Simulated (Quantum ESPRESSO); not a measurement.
# Simulated XPS, UPS and emission spectra of RbNO3, part 7 of 11

What would valence photoemission of RbNO3 look like, and what sets its shape?

Quantum ESPRESSO 7.5; DFT, LDA, plane waves, ultrasoft GBRV pseudopotentials, scalar-relativistic (the session's first sound run).

So far. Step 5 (The base run: bands): The path shows an indirect gap of 2.89 eV (valence top at Γ, conduction bottom at T). The least direct gap is 3.05 eV. Step 6 (With PBEsol: self-consistent run): At this level the gap is 2.98 eV on the k-mesh of the self-consistent run, which can miss the band edges.

## 8. Projected DOS and spectra

Level of this step: DFT, PBEsol, plane waves, ultrasoft GBRV pseudopotentials, scalar-relativistic (Quantum ESPRESSO).

projwfc.x splits the states by atom and shell, which the spectra need, since each shell has its own cross section.

Input file projwfc.in:

```
&projwfc
  prefix = 'pes'
  outdir = './tmp'
  filpdos = 'pes'
  ngauss = 0
  degauss = 0.00735
  DeltaE = 0.05
  Emin = -26.58
  Emax = 15.42
/
```

Run with:

```bash
$ OMP_NUM_THREADS=1 mpirun -n 4 projwfc.x -nk 4 -in projwfc.in > projwfc.out
```

Output:

```text
[banner, memory and clock lines left out]
Program PROJWFC v.7.5 starts

          URL

     ./tmp/pes.save/

     IMPORTANT: XC functional enforced from input :
     Exchange-correlation= PBESOL
                           (   1   4  10   8   0   0   0)
     Any further DFT definition will be discarded
     Please, verify this is what you really want

     G-vector sticks info

     Check: negative core charge=   -0.000002

     negative rho (up, down):  6.830E-02 0.000E+00

     Gaussian broadening (read from input): ngauss,degauss=   0    0.007350

     Calling projwave ....

  Problem Sizes
  natomwfc =           26
  nbnd     =           30
  nkstot   =           65
  npwx     =         2964
  nkb      =           65

     Atomic states used for projection
     (read from pseudopotential files):

     state #   1: atom   1 (Rb ), wfc  1 (l=0 m= 1)
     state #   2: atom   1 (Rb ), wfc  2 (l=1 m= 1)
     state #   3: atom   1 (Rb ), wfc  2 (l=1 m= 2)
     state #   4: atom   1 (Rb ), wfc  2 (l=1 m= 3)
     state #   5: atom   1 (Rb ), wfc  3 (l=0 m= 1)
     state #   6: atom   1 (Rb ), wfc  4 (l=2 m= 1)
     state #   7: atom   1 (Rb ), wfc  4 (l=2 m= 2)
     state #   8: atom   1 (Rb ), wfc  4 (l=2 m= 3)
     state #   9: atom   1 (Rb ), wfc  4 (l=2 m= 4)
     state #  10: atom   1 (Rb ), wfc  4 (l=2 m= 5)
     state #  11: atom   2 (O  ), wfc  1 (l=0 m= 1)
     state #  12: atom   2 (O  ), wfc  2 (l=1 m= 1)
     state #  13: atom   2 (O  ), wfc  2 (l=1 m= 2)
     state #  14: atom   2 (O  ), wfc  2 (l=1 m= 3)
     state #  15: atom   3 (O  ), wfc  1 (l=0 m= 1)
     state #  16: atom   3 (O  ), wfc  2 (l=1 m= 1)
     state #  17: atom   3 (O  ), wfc  2 (l=1 m= 2)
     state #  18: atom   3 (O  ), wfc  2 (l=1 m= 3)
     state #  19: atom   4 (O  ), wfc  1 (l=0 m= 1)
     state #  20: atom   4 (O  ), wfc  2 (l=1 m= 1)
     state #  21: atom   4 (O  ), wfc  2 (l=1 m= 2)
     state #  22: atom   4 (O  ), wfc  2 (l=1 m= 3)
     state #  23: atom   5 (N  ), wfc  1 (l=0 m= 1)
     state #  24: atom   5 (N  ), wfc  2 (l=1 m= 1)
     state #  25: atom   5 (N  ), wfc  2 (l=1 m= 2)
     state #  26: atom   5 (N  ), wfc  2 (l=1 m= 3)

 k =   0.0000000000  0.0000000000  0.0000000000
==== e(   1) =   -24.09197 eV ====
     psi = 0.382*[#  23]+0.116*[#  11]+0.116*[#  15]+0.116*[#  19]+0.063*[#   5]
          +0.052*[#   1]+0.048*[#  13]+0.036*[#  18]+0.036*[#  22]+0.012*[#  17]
          +0.012*[#  21]
    |psi|^2 = 0.991
==== e(   2) =   -23.60674 eV ====
     psi = 0.935*[#   1]+0.024*[#  23]+0.006*[#  11]+0.006*[#  15]+0.006*[#  19]
          +0.006*[#  13]+0.004*[#  18]+0.004*[#  22]+0.003*[#   6]+0.002*[#   5]
          +0.001*[#  17]+0.001*[#  21]
    |psi|^2 = 0.999
==== e(   3) =   -18.59123 eV ====
     psi = 0.199*[#  11]+0.199*[#  15]+0.199*[#  19]+0.168*[#  25]+0.168*[#  26]
          +0.015*[#  13]+0.012*[#  18]+0.012*[#  22]+0.005*[#  17]+0.005*[#  21]
          +0.002*[#   7]+0.002*[#   8]+0.002*[#  14]
    |psi|^2 = 0.992
==== e(   4) =   -18.59123 eV ====
     psi = 0.199*[#  11]+0.199*[#  15]+0.199*[#  19]+0.168*[#  25]+0.168*[#  26]
          +0.015*[#  13]+0.012*[#  18]+0.012*[#  22]+0.005*[#  17]+0.005*[#  21]
          +0.002*[#   7]+0.002*[#   8]+0.002*[#  14]
    |psi|^2 = 0.992
==== e(   5) =    -8.30210 eV ====
     psi = 0.145*[#  11]+0.145*[#  15]+0.145*[#  19]+0.129*[#  23]+0.113*[#  13]
          +0.085*[#   5]+0.085*[#  18]+0.085*[#  22]+0.028*[#  17]+0.028*[#  21]
          +0.003*[#   1]
    |psi|^2 = 0.994
==== e(   6) =    -7.75426 eV ====
     psi = 0.482*[#   3]+0.482*[#   4]+0.008*[#  13]+0.006*[#  18]+0.006*[#  22]
          +0.002*[#  17]+0.002*[#  21]+0.002*[#  25]+0.002*[#  26]+0.001*[#  11]
          +0.001*[#  12]+0.001*[#  15]+0.001*[#  16]+0.001*[#  19]+0.001*[#  20]

    |psi|^2 = 0.999
==== e(   7) =    -7.75426 eV ====
     psi = 0.482*[#   3]+0.482*[#   4]+0.008*[#  13]+0.006*[#  18]+0.006*[#  22]
          +0.002*[#  17]+0.002*[#  21]+0.002*[#  25]+0.002*[#  26]+0.001*[#  11]
          +0.001*[#  12]+0.001*[#  15]+0.001*[#  16]+0.001*[#  19]+0.001*[#  20]

    |psi|^2 = 0.999
==== e(   8) =    -7.74518 eV ====
     psi = 0.979*[#   2]+0.007*[#  24]+0.003*[#  12]+0.003*[#  16]+0.003*[#  20]
          +0.002*[#  14]+0.002*[#  17]+0.002*[#  21]
    |psi|^2 = 1.000
==== e(   9) =    -6.25933 eV ====
     psi = 0.597*[#  24]+0.127*[#  12]+0.127*[#  16]+0.127*[#  20]+0.015*[#   2]

    |psi|^2 = 0.991
==== e(  10) =    -5.86420 eV ====
     psi = 0.144*[#  13]+0.115*[#  18]+0.115*[#  22]+0.086*[#  11]+0.086*[#  15]
          +0.086*[#  19]+0.077*[#  25]+0.077*[#  26]+0.059*[#  17]+0.059*[#  21]
          +0.031*[#  14]+0.013*[#   3]+0.013*[#   4]+0.012*[#   7]+0.012*[#   8]
          +0.002*[#   9]+0.002*[#  10]
    |psi|^2 = 0.986
==== e(  11) =    -5.86420 eV ====
     psi = 0.144*[#  13]+0.115*[#  18]+0.115*[#  22]+0.086*[#  11]+0.086*[#  15]
          +0.086*[#  19]+0.077*[#  25]+0.077*[#  26]+0.059*[#  17]+0.059*[#  21]
          +0.031*[#  14]+0.013*[#   3]+0.013*[#   4]+0.012*[#   7]+0.012*[#   8]
          +0.002*[#   9]+0.002*[#  10]
    |psi|^2 = 0.986
==== e(  12) =    -0.78339 eV ====
     psi = 0.226*[#  14]+0.180*[#  17]+0.180*[#  21]+0.088*[#  18]+0.088*[#  22]
          +0.053*[#  12]+0.053*[#  16]+0.053*[#  20]+0.043*[#  13]+0.005*[#   3]
          +0.005*[#   4]+0.005*[#   9]+0.005*[#  10]+0.002*[#   7]+0.002*[#   8]

    |psi|^2 = 0.990
==== e(  13) =    -0.78339 eV ====
     psi = 0.226*[#  14]+0.180*[#  17]+0.180*[#  21]+0.088*[#  18]+0.088*[#  22]
          +0.053*[#  12]+0.053*[#  16]+0.053*[#  20]+0.043*[#  13]+0.005*[#   3]
[...]
|psi|^2 = 0.990
==== e(  14) =    -0.66866 eV ====
     psi = 0.265*[#  12]+0.265*[#  16]+0.265*[#  20]+0.045*[#  14]+0.036*[#  17]
[...]
+0.011*[#  13]+0.003*[#   7]+0.003*[#   8]
    |psi|^2 = 0.993
==== e(  15) =    -0.66866 eV ====
     psi = 0.265*[#  12]+0.265*[#  16]+0.265*[#  20]+0.045*[#  14]+0.036*[#  17]
[...]
+0.011*[#  13]+0.003*[#   7]+0.003*[#   8]
    |psi|^2 = 0.993
==== e(  16) =     1.10668 eV ====
     psi = 0.330*[#  14]+0.247*[#  17]+0.247*[#  21]+0.082*[#  18]+0.082*[#  22]
          +0.006*[#   2]
    |psi|^2 = 0.996
[...]
psi = 0.383*[#  24]+0.202*[#  12]+0.202*[#  16]+0.202*[#  20]
[...]
+0.004*[#  19]
[...]
+0.003*[#  19]+0.002*[#   1]
[...]
+0.002*[#  17]+0.002*[#  21]
[...]
+0.002*[#  17]+0.002*[#  21]
[...]
psi = 0.001*[#  24]
[...]
+0.004*[#   8]
[...]
+0.004*[#   8]
[...]
+0.002*[#  16]+0.002*[#  20]+0.001*[#  14]
[...]
+0.002*[#  14]+0.002*[#  16]+0.002*[#  20]
[...]
+0.003*[#   2]+0.002*[#   5]
[...]
+0.005*[#   2]+0.003*[#   9]+0.003*[#  10]
[...]
+0.004*[#   4]
[...]
+0.006*[#   8]+0.004*[#   3]+0.004*[#   4]+0.001*[#   5]
[...]
+0.001*[#  18]+0.001*[#  22]
[...]
+0.009*[#  13]+0.002*[#   7]+0.002*[#   8]
[...]
+0.005*[#   2]+0.001*[#   9]+0.001*[#  10]
[...]
+0.002*[#  21]+0.002*[#  14]
[...]
+0.005*[#  22]+0.002*[#   5]+0.002*[#  17]+0.002*[#  21]
[...]
+0.001*[#   3]+0.001*[#   4]+0.001*[#  14]
[...]
+0.002*[#  25]+0.002*[#  26]
[...]
+0.003*[#  21]+0.002*[#  11]+0.002*[#  15]+0.002*[#  19]
[...]
+0.001*[#  19]+0.001*[#  24]
[...]
+0.002*[#  21]+0.001*[#  23]+0.001*[#   6]+0.001*[#  11]
[...]
+0.002*[#  26]
[...]
+0.002*[#   6]
[...]
+0.003*[#  10]+0.001*[#  23]
[...]
k =   0.0000000000 -0.2206719394  0.1271459091
[...]
+0.013*[#  21]
[...]
+0.001*[#   6]+0.001*[#   9]+0.001*[#  10]
[...]
+0.002*[#  10]
[...]
+0.004*[#   7]+0.004*[#   8]+0.002*[#  14]
[...]
+0.001*[#   9]+0.001*[#  10]
[...]
+0.001*[#   9]+0.001*[#  10]
[...]
+0.001*[#  15]+0.001*[#  19]
[...]
+0.002*[#  25]+0.002*[#  26]+0.001*[#   9]+0.001*[#  10]
[...]
+0.007*[#   5]+0.004*[#   2]+0.003*[#  24]
[...]
+0.009*[#   8]+0.003*[#   9]+0.003*[#  10]+0.001*[#  24]
[...]
+0.002*[#   2]
[...]
+0.002*[#  18]+0.002*[#  22]+0.001*[#   7]+0.001*[#   8]
[...]
+0.001*[#  19]
[...]
+0.001*[#  11]+0.001*[#  15]+0.001*[#  19]
[...]
+0.003*[#  14]
[...]
+0.002*[#  16]+0.002*[#  20]+0.001*[#  14]+0.001*[#  24]
[...]
+0.001*[#  23]+0.001*[#  12]+0.001*[#  16]+0.001*[#  20]
[...]
k =   0.0000000000 -0.3310079091  0.1907188636
[...]
+0.009*[#   1]
[...]
+0.013*[#  20]+0.004*[#   9]+0.004*[#  10]+0.003*[#   2]
[...]
+0.002*[#  18]+0.002*[#  22]+0.001*[#   5]+0.001*[#   6]
[...]
+0.006*[#   9]+0.006*[#  10]+0.006*[#   7]+0.006*[#   8]
[...]
+0.013*[#   9]+0.013*[#  10]+0.003*[#   6]+0.001*[#  14]
[...]
+0.002*[#  19]+0.001*[#  24]+0.001*[#  25]+0.001*[#  26]
[...]
k =   0.0000000000  0.4413438789 -0.2542918182
[...]
+0.040*[#  18]+0.040*[#  22]+0.013*[#  17]+0.013*[#  21]
[...]
k =  -0.0955537527 -0.0551679849  0.1271459091
[...]
k =  -0.0955537527 -0.1655039546  0.1907188636
[...]
k =  -0.0955537527 -0.2758399243  0.2542918182
[...]
k =  -0.0955537527  0.4965118637 -0.1907188636
[...]
k =  -0.0955537527  0.3861758940 -0.1271459091
[...]
k =  -0.0955537527  0.2758399243 -0.0635729545
[...]
psi = 0.198*[#  11]+0.198*[#  15]+0.198
[... cut ...]
[...]
+0.004*[#  21]+0.003*[#  14]+0.001*[#   3]+0.001*[#   4]
[...]
+0.003*[#  25]+0.003*[#  26]+0.001*[#   1]+0.001*[#   2]
[...]
+0.001*[#   7]+0.001*[#   8]
[...]
k =   0.5733225163  0.3310079091 -0.3814377272
[...]
+0.005*[#   7]+0.005*[#   8]+0.002*[#   2]+0.002*[#   5]
[...]
+0.009*[#  10]+0.001*[#   7]+0.001*[#   8]
[...]
+0.002*[#   4]
[...]
+0.002*[#   3]+0.002*[#   4]+0.001*[#  13]+0.001*[#  24]
[...]
+0.006*[#  21]+0.002*[#  18]+0.002*[#  22]+0.001*[#   6]
[...]
+0.006*[#   6]+0.006*[#   5]
[...]
+0.018*[#   5]+0.002*[#   9]+0.002*[#  10]
[...]
+0.003*[#  13]+0.002*[#   2]+0.002*[#   3]+0.002*[#   4]
[...]
+0.002*[#   1]
[...]
+0.002*[#  20]+0.001*[#   3]+0.001*[#   4]
[...]
+0.007*[#  14]+0.002*[#   6]
[...]
+0.001*[#  16]+0.001*[#  20]+0.001*[#  14]
[...]
+0.006*[#  19]+0.004*[#  14]+0.001*[#   6]
[...]
+0.002*[#   7]+0.002*[#   8]
[...]
+0.004*[#  10]+0.004*[#   6]+0.002*[#  23]+0.001*[#  24]
[...]
+0.003*[#  10]+0.001*[#  24]+0.001*[#   1]
[...]
+0.005*[#  10]+0.002*[#  23]
[...]
k =   0.5733225163  0.2206719394 -0.3178647727
[...]
+0.013*[#  21]+0.012*[#   9]+0.012*[#  10]+0.002*[#   6]
[...]
+0.002*[#  10]
[...]
+0.002*[#  14]
[...]
+0.001*[#  10]
[...]
+0.003*[#  19]+0.002*[#  14]
[...]
psi = 0.444*[#   2]+0.117*[#   3]+0.117*[#   4]+0.051*[#  11]+0.051*[#  15]
[...]
|psi|^2 = 0.998
==== e(   9) =    -6.39442 eV ====
     psi = 0.559*[#  24]+0.123*[#  12]+0.123*[#  16]+0.123*[#  20]+0.020*[#   3]
          +0.020*[#   4]+0.016*[#   6]+0.001*[#  13]
    |psi|^2 = 0.992
==== e(  10) =    -5.84911 eV ====
     psi = 0.139*[#  13]+0.111*[#  18]+0.111*[#  22]+0.078*[#  25]+0.078*[#  26]
[...]
+0.006*[#   7]+0.006*[#   8]+0.006*[#   5]
    |psi|^2 = 0.991
==== e(  11) =    -5.70853 eV ====
     psi = 0.136*[#  13]+0.109*[#  18]+0.109*[#  22]+0.082*[#  11]+0.082*[#  15]
          +0.082*[#  19]+0.073*[#  25]+0.073*[#  26]+0.054*[#  17]+0.054*[#  21]
          +0.034*[#   2]+0.029*[#   3]+0.029*[#   4]+0.027*[#  14]+0.007*[#   9]
          +0.007*[#  10]
    |psi|^2 = 0.988
==== e(  12) =    -0.92385 eV ====
     psi = 0.255*[#  14]+0.202*[#  17]+0.202*[#  21]+0.097*[#  18]+0.097*[#  22]
          +0.044*[#  13]+0.014*[#   7]+0.014*[#   8]+0.011*[#   5]+0.010*[#   9]
          +0.010*[#  10]+0.009*[#  12]+0.009*[#  16]+0.009*[#  20]+0.003*[#   3]
          +0.003*[#   4]
    |psi|^2 = 0.992
==== e(  13) =    -0.83069 eV ====
     psi = 0.265*[#  14]+0.210*[#  17]+0.210*[#  21]+0.101*[#  18]+0.101*[#  22]
          +0.047*[#  13]+0.011*[#   9]+0.011*[#  10]+0.006*[#   2]+0.006*[#  12]
          +0.006*[#  16]+0.006*[#  20]+0.003*[#   3]+0.003*[#   4]+0.001*[#   7]
          +0.001*[#   8]
    |psi|^2 = 0.990
==== e(  14) =    -0.52553 eV ====
     psi = 0.311*[#  12]+0.311*[#  16]+0.311*[#  20]+0.016*[#   6]+0.009*[#  14]
          +0.007*[#  17]+0.007*[#  21]+0.005*[#   5]+0.004*[#  18]+0.004*[#  22]
          +0.002*[#  24]+0.002*[#  13]
    |psi|^2 = 0.993
==== e(  15) =    -0.30133 eV ====
     psi = 0.324*[#  12]+0.324*[#  16]+0.324*[#  20]+0.004*[#  14]+0.003*[#  17]
          +0.003*[#  21]+0.001*[#  18]+0.001*[#  22]+0.001*[#   9]+0.001*[#  10]
          +0.001*[#   3]+0.001*[#   4]
    |psi|^2 = 0.993
==== e(  16) =     1.04697 eV ====
     psi = 0.328*[#  14]+0.246*[#  17]+
```

Elapsed: 1.5 s, on 4 MPI ranks of Arm Neoverse V1, shared host.

This step gave:

- gap from the DOS mesh: 2.976 eV
- share of occupied states in no projected shell: 0.0049 of the occupied states in the window

Maxima picked by a test of local sharpness, so broad peaks and shoulders can be missing; peaks within 0.45 eV of a curve's cut are left out. Valence peaks, by row:

| photon energy (eV) | binding energy (eV) | height (% of the maximum within 13 eV) | main shell | its share (%) |
| --- | --- | --- | --- | --- |
| 21.2 | 6.949 | 44.97 | O 2p | 71.2 |
| 21.2 | 1.949 | 100 | O 2p | 99.61 |
| 21.2 | 1.449 | 55.71 | O 2p | 99.8 |
| 21.2 | 0.04868 | 65.19 | O 2p | 99.85 |
| 40.8 | 19.7 | 16.28 | N 2p | 57.77 |
| 40.8 | 9.599 | 13.42 | O 2p | 53.25 |
| 40.8 | 8.899 | 21.38 | Rb 4p | 73.68 |
| 40.8 | 7.449 | 32.72 | N 2p | 49.22 |
| 40.8 | 6.949 | 45.9 | O 2p | 70.1 |
| 40.8 | 1.949 | 100 | O 2p | 99.83 |
| 40.8 | 1.449 | 55.81 | O 2p | 99.84 |
| 40.8 | 0.04868 | 65.29 | O 2p | 99.91 |
| 1487 | 24.8 | 32.56 | Rb 4s | 82.23 |
| 1487 | 19.7 | 23.19 | O 2s | 96.64 |
| 1487 | 9.599 | 31.21 | Rb 4p | 63.7 |
| 1487 | 8.899 | 100 | Rb 4p | 96.68 |
| 1487 | 6.949 | 22.97 | O 2s | 71.52 |
| 1487 | 1.949 | 7.874 | O 2p | 93.83 |
| 1487 | 0.04868 | 4.98 | O 2p | 96.95 |
| 8048 | 24.75 | 75.03 | Rb 4s | 95.87 |
| 8048 | 19.7 | 14.7 | O 2s | 95.78 |
| 8048 | 9.599 | 27.05 | Rb 4p | 74.54 |
| 8048 | 8.899 | 100 | Rb 4p | 98.05 |
| 8048 | 6.949 | 14.54 | O 2s | 70.96 |

Spectra as before, but with a recipe of its own (widths, and in some runs the light), which changes peak heights and what is resolved: Gaussian 0.1 eV, Lorentzian 0.05 eV plus 0.03 times the binding energy, unpolarised light, analyser at 54.7°, Fermi edge at 300 K; some photon energies differ too.

The two runs compared:

| quantity | this run | base run | difference |
| --- | --- | --- | --- |
| gap from the DOS mesh (eV) | 2.976 | 2.887 | 0.0890 |

One result that differs is the gap from the DOS mesh, 2.98 eV against 2.89 eV.

[end of part 7 of 11]

[Logs are printed without paths, hosts, clocks, repeated set-up lines and the standing remarks that a program may print on its own settings, such as how far it seeks lower states.]

[Hosts, paths, dates, database ids (printed as entryN), source tags and the programs' standing remarks are cut or masked in the printed files.]

[Maps of the electrostatic potential energy from the unnamed code leave out the sawtooth potential of an applied field or a dipole correction, so their vacuum need not be flat; work functions include it.]

[Peak lists hold at most the 14 tallest peaks of each spectrum; further lines can be left out.]
